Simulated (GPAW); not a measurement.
# A resonance of the Cu K edge of CuSe (P4/nmm) against bond length

The cell was scaled uniformly, with the atoms at fixed fractional places, and the Cu K spectrum of atom 3 (4 Se at 2.41 Å (tetrahedral, site symmetry -4m2) at V × 1) was computed each time (GPAW, LDA, excited-electron core hole (neutral cell), 16-atom cell with 7.5 Å between holes, 3×3×3 k points, dipole transitions, Gaussian full width 1.55 eV up to 4 eV, rising linearly to 3.5 eV at 25 eV). One of the maxima over 12 eV that can be followed through the series is drawn at random; its energy counts from each run's own zero, the lowest empty level, and is refined by a parabola through three grid points.

| volume | nearest distance R (Å) | maximum (eV) |
| --- | --- | --- |
| V × 0.91 | 2.340 | 15.14 |
| V × 0.94 | 2.365 | 14.86 |
| V × 0.97 | 2.390 | ? |
| V × 1 | 2.415 | 14.33 |

Question: A scattering resonance should follow E = a + b/R². Fit this to the given rows and predict the maximum at V × 0.97.

With x = 1/R²: 0.18263, 0.17879 and 0.17146 Å⁻², mean 0.17763; the mean of E is 14.777 eV. Σ(x − x̄)(E − Ē) = 0.004669 and Σ(x − x̄)² = 6.441e-05, so b = 72.5 eV Å² and a = 14.777 − 72.5 × 0.17763 = 1.90 eV. The line passes the given rows within 0.00 eV. At R = 2.390 Å, x = 0.17507 and E = 14.59 eV. The run gives 14.59 eV: the interpolation misses by +0.00 eV, against a total move of 0.81 eV over the series. The offset a shouldn't be read as the rule's energy origin: the zero itself moves with volume. Over so small a range of R any smooth trend fits this form. The script folds with a Gaussian, whereas the core hole's own line is a Lorentzian, so the onset is too steep and the first peak too high. The unit cell's mesh shows no gap over 0.35 eV. That is right for a metallic compound; for a small-gap or correlated insulator it would be the fault of the functional or of the assumed magnetic order, and the hole would be screened too well.

Measured cost of this study's runs, whether or not they are used above (GPAW, LDA, CuSe, cutoff 430 eV), all on 4 MPI ranks of Arm Neoverse V2, shared host:

| run | atoms | k-mesh | spectrum's k-mesh | empty bands | core hole | wall time |
| --- | --- | --- | --- | --- | --- | --- |
| SCF | 4 | 7×7×5 | – | – | – | 7.9 s |
| core-level spectrum | 16 | 3×3×3 | 3×3×3 | 187 | XCH | 3.6 min |
| core-level spectrum | 16 | 3×3×3 | 3×3×3 | 170 | XCH | 2.8 min |
| core-level spectrum | 16 | 3×3×3 | 3×3×3 | 176 | XCH | 4.1 min |
| core-level spectrum | 16 | 3×3×3 | 3×3×3 | 181 | XCH | 4.3 min |

[Hosts, paths, dates, database ids (printed as entryN), source tags and the programs' standing remarks are cut or masked in the printed files.]

[Lists of maxima count a maximum above −3 eV only where it reaches 4 % of the highest in the window and stands out from its surroundings by 2 % of it (1.5 % where it reaches 55 %); shoulders and weaker maxima are passed over, and of the rest the first, up to two pre-edge ones and the few strongest are named.]
